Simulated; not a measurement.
# Bands, cutoff and cost in G0W0 for Ga2Se3 (Imm2), part 2 of 2

How do accuracy and time trade against each other in G0W0 on Ga2Se3 (Imm2)?

G0W0 on LDA, plane waves, PAW; PAW set soft_1. Known limits of the many-body steps: not at the basis limit; no spin-orbit coupling.

So far. Step 2 (164 empty bands, screening to 69 eV): The gap on the mesh goes from 0.41 eV to 1.56 eV, a correction of +1.15 eV. Between the two edge states, bare exchange in place of the xc potential would open the gap by 6.38 eV, and correlation takes back 5.23 eV. Step 3 (465 empty bands, screening to 138 eV): Against the run with 6×6×6 mesh, 164 empty bands, screening to 69 eV, PAW set soft_1 files, the gap moves by +0.08 eV.

## (4) 1002 empty bands, screening to 230 eV

The input, input.yaml:

```yaml
crystal:
  lattice:
    - [-1.92872822, 5.83371546, 2.81172783]
    - [1.92872822, -5.83371546, 2.81172783]
    - [1.92872822, 5.83371546, -2.81172783]
  atoms:
    - { symbol: Ga, position: [0.66911762, 0.00901808, 0.66009953] }
    - { symbol: Ga, position: [0.34891855, 0.00901808, 0.33990047] }
    - { symbol: Se, position: [0.3976343, 0.23642511, 0.16120919] }
    - { symbol: Se, position: [0.07521592, 0.23642511, 0.83879081] }
    - { symbol: Se, position: [0.7591136, 0.25911361, 0.5] }
kpoints:
  mp_grid: { grid: [6, 6, 6] }
hamiltonian:
  xc: lda
  pseudopotentials: { kind: paw, paw: { folder: soft_1 }, xc_functional: pbe }
scf:
  occupations: { method: fixed }
gw:
  n_empty_bands: 1002
  ecut_chi: 230.0
  qp_bands: [v2, c2]
  qp_kpoints: band_edges
  screening: { model: contour_deformation }
```

Command:

```bash
dft run input.yaml --threads 3 --pin off --max-ram 92160MiB --backend cuda --events-out ev --progress --plain --runs-dir out --devices 1 --max-vram 13GiB
```

Numbers of over 12 decimals in the logs are rounded to 6 here.

The log of the run:

```text
GPUs: using 1 of 1 available (devices: 1).
[...]
GPU FFT provider: cuFFT
GPU libraries: cuBLAS 13.8.2, cuFFT 12.4.0, cuSOLVER 12.3.4
Crystal: 5 atoms, lattice volume = 126.546 Å³
Basis set: ecut = 420 eV, 2513 PW (Γ)
Bands: 45, of which v1, the nominal top of the filled ones, is band 37 counted from 1 (36 counted from 0)
Symmetry: 4 space group operations
[...]
k-points: 46 of 216 (time reversal used)
[...]
44    39      8.4031    -9.0697    -4.0691   -13.5411  0.7673     8.8201     8.8054  root
    45    36      4.7338   -18.2173     1.3658   -16.1924  0.7467     4.1047     4.0747  root
    45    37      6.5584   -18.0470     1.6863   -15.6212  0.7341     5.8378     5.8189  root
    45    38      8.0620    -9.5756    -4.0446   -14.0258  0.7667     8.4827     8.4677  root ?
    45    39      8.1608   -10.9609    -4.1421   -15.5319  0.7571     8.6089     8.5897  root ?
[key lines of the parts left out:]
SCF converged after 9 iterations
Free energy (F): -23566.390464 eV
Fermi energy:    6.558354 eV
```

Run time: 16 min. Hardware: 1 × NVIDIA H100 80GB HBM3 (shared by 6 runs) with 3 threads of AMD EPYC 7R13 (Zen 3), shared host; peak memory 12 GiB; 31 min of CPU time.

Numbers from this step:

| Quantity | Value |
| --- | --- |
| bands summed | 1039 |
| RPA ε∞ on this mesh (eigenvalues) | 7.564, 7.732, 10.93 |
| plane waves in the screening matrix | 1005 |
| G0W0 gap on the mesh | 1.543 eV |
| k of the valence top | -0.5, -0.5, -0.5 |
| k of the conduction bottom | 0, 0, 0 |
| starting gap on the mesh | 0.4105 eV |
| least direct G0W0 gap on the computed points | 1.657 eV |

Against the run with 6×6×6 mesh, 465 empty bands, screening to 138 eV, PAW set soft_1 files, the gap moves by −0.10 eV.

## (5) Changing the k mesh: 4×4×4 mesh, 465 empty bands, screening to 138 eV, PAW set soft_1 files

A second mesh at equal bands and cutoff isolates the sampling error. Bands and cutoff differ from the step before, so it is read against an earlier run that matches them.

Edit input.yaml of step 4 so:

```diff
@@ -12,3 +12,3 @@
 kpoints:
-  mp_grid: { grid: [6, 6, 6] }
+  mp_grid: { grid: [4, 4, 4] }
 hamiltonian:
@@ -19,4 +19,4 @@
 gw:
-  n_empty_bands: 1002
-  ecut_chi: 230.0
+  n_empty_bands: 465
+  ecut_chi: 138
   qp_bands: [v2, c2]
```

The log of the run:

```text
GPUs: using 1 of 1 available (devices: 1).
[...]
GPU FFT provider: cuFFT
GPU libraries: cuBLAS 13.8.2, cuFFT 12.4.0, cuSOLVER 12.3.4
Crystal: 5 atoms, lattice volume = 126.546 Å³
Basis set: ecut = 420 eV, 2513 PW (Γ)
Bands: 45, of which v1, the nominal top of the filled ones, is band 37 counted from 1 (36 counted from 0)
Symmetry: 4 space group operations
[...]
k-points: 18 of 64 (time reversal used)
[...]
14    39      8.3821    -8.4874    -4.2372   -13.1504  0.7442     8.8512     8.8080  root ?
    17    36      4.7431   -18.3654     1.7432   -16.1935  0.7248     4.2710     4.3144  root ?
    17    37      6.5633   -18.1299     1.8776   -15.6228  0.7142     6.0107     5.9338  root
    17    38      8.0641    -9.4896    -3.9351   -14.0149  0.7437     8.5750     8.6544  root ?
    17    39      8.1621   -10.8581    -4.0157   -15.5277  0.7345     8.7355     8.8161  root
[key lines of the parts left out:]
SCF converged after 10 iterations
Free energy (F): -23566.350464 eV
Fermi energy:    6.563328 eV
```

It took 47 s on 1 × NVIDIA H100 80GB HBM3 (shared by 6 runs) with 3 threads; peak memory 2.2 GiB; 72 s of CPU time.

This step gave:

- bands summed: 502
- RPA ε∞ on this mesh (eigenvalues): 8.319, 8.355, 17.39
- plane waves in the screening matrix: 485
- G0W0 gap on the mesh: 1.657 eV
- k of the valence top: -0.5, -0.5, -0.5
- k of the conduction bottom: 0, 0, 0
- starting gap on the mesh: 0.4074 eV
- least direct G0W0 gap on the computed points: 1.775 eV

Against the run with 6×6×6 mesh, 465 empty bands, screening to 138 eV, PAW set soft_1 files, the gap moves by +0.015 eV.

## (6) The runs together

Times are wall times on 1 × NVIDIA H100 80GB HBM3 (shared by 6 runs) with 3 threads of AMD EPYC 7R13 (Zen 3), shared host, good to a factor of about two.

| mesh | files | frequency | bands summed | cutoff (eV) | start (eV) | G0W0 (eV) | time | host memory (GiB) |
| --- | --- | --- | --- | --- | --- | --- | --- | --- |
| 6×6×6 | PAW set soft_1 | contour deformation | 201 | 69 | 0.410 | 1.560 | 82 s | 1.8 |
| 6×6×6 | PAW set soft_1 | contour deformation | 502 | 138 | 0.410 | 1.642 | 5 min | 4.2 |
| 6×6×6 | PAW set soft_1 | contour deformation | 1039 | 230 | 0.410 | 1.543 | 16 min | 12 |
| 4×4×4 | PAW set soft_1 | contour deformation | 502 | 138 | 0.407 | 1.657 | 47 s | 2.2 |

How the two edges are built up, in eV (the quasiparticle level is the starting level plus Σx plus Σc less Vxc):

| run | edge | start | Σx | Σc | Vxc | Z | QP |
| --- | --- | --- | --- | --- | --- | --- | --- |
| 201 bands | valence top | 6.56 | -18.05 | 2.17 | -15.62 | 0.74 | 6.30 |
| 201 bands | conduction bottom | 6.97 | -10.71 | -3.06 | -14.66 | 0.77 | 7.86 |
| 502 bands | valence top | 6.56 | -18.05 | 1.80 | -15.62 | 0.73 | 5.94 |
| 502 bands | conduction bottom | 6.97 | -10.71 | -3.35 | -14.66 | 0.77 | 7.58 |
| 1039 bands | valence top | 6.56 | -18.05 | 1.69 | -15.62 | 0.73 | 5.82 |
| 1039 bands | conduction bottom | 6.97 | -10.71 | -3.56 | -14.66 | 0.77 | 7.36 |

## (7) Summary of results

```yaml
201_bands_69_ev: 1.560 eV
502_bands_138_ev: 1.642 eV
1039_bands_230_ev: 1.543 eV
mesh_and_start: 6×6×6, LDA
```

From 201 to 1039 bands the gap moves by −0.02 eV while the time grows 12-fold. Σc changes by −0.49 eV at the valence top and −0.50 eV at the conduction bottom, so the levels themselves move more than the gap between them. The gap turns back along the series, so no limit is drawn from it. On the 4×4×4 mesh in place of 6×6×6 the gap differs by +0.01 eV, of which −0.003 eV is already in the start. The many-body steps are scalar-relativistic: spin-orbit coupling is not in them.

[Paths, hosts, dates, memory and timing lines, banners, echoed tables and standing remarks are left out of the program output.]

[Logs are printed without paths, hosts, clocks, repeated set-up lines and the standing remarks that a program may print on its own settings, such as how far it seeks lower states.]

[Runs of the session that timed out or met a known fault of the program may be left out.]

[Cells called generated may have been cut or substituted from an entry of the Crystallography Open Database or the Materials Project.]

[Hosts, paths, dates, database ids (printed as entryN), source tags and the programs' standing remarks are cut or masked in the printed files.]
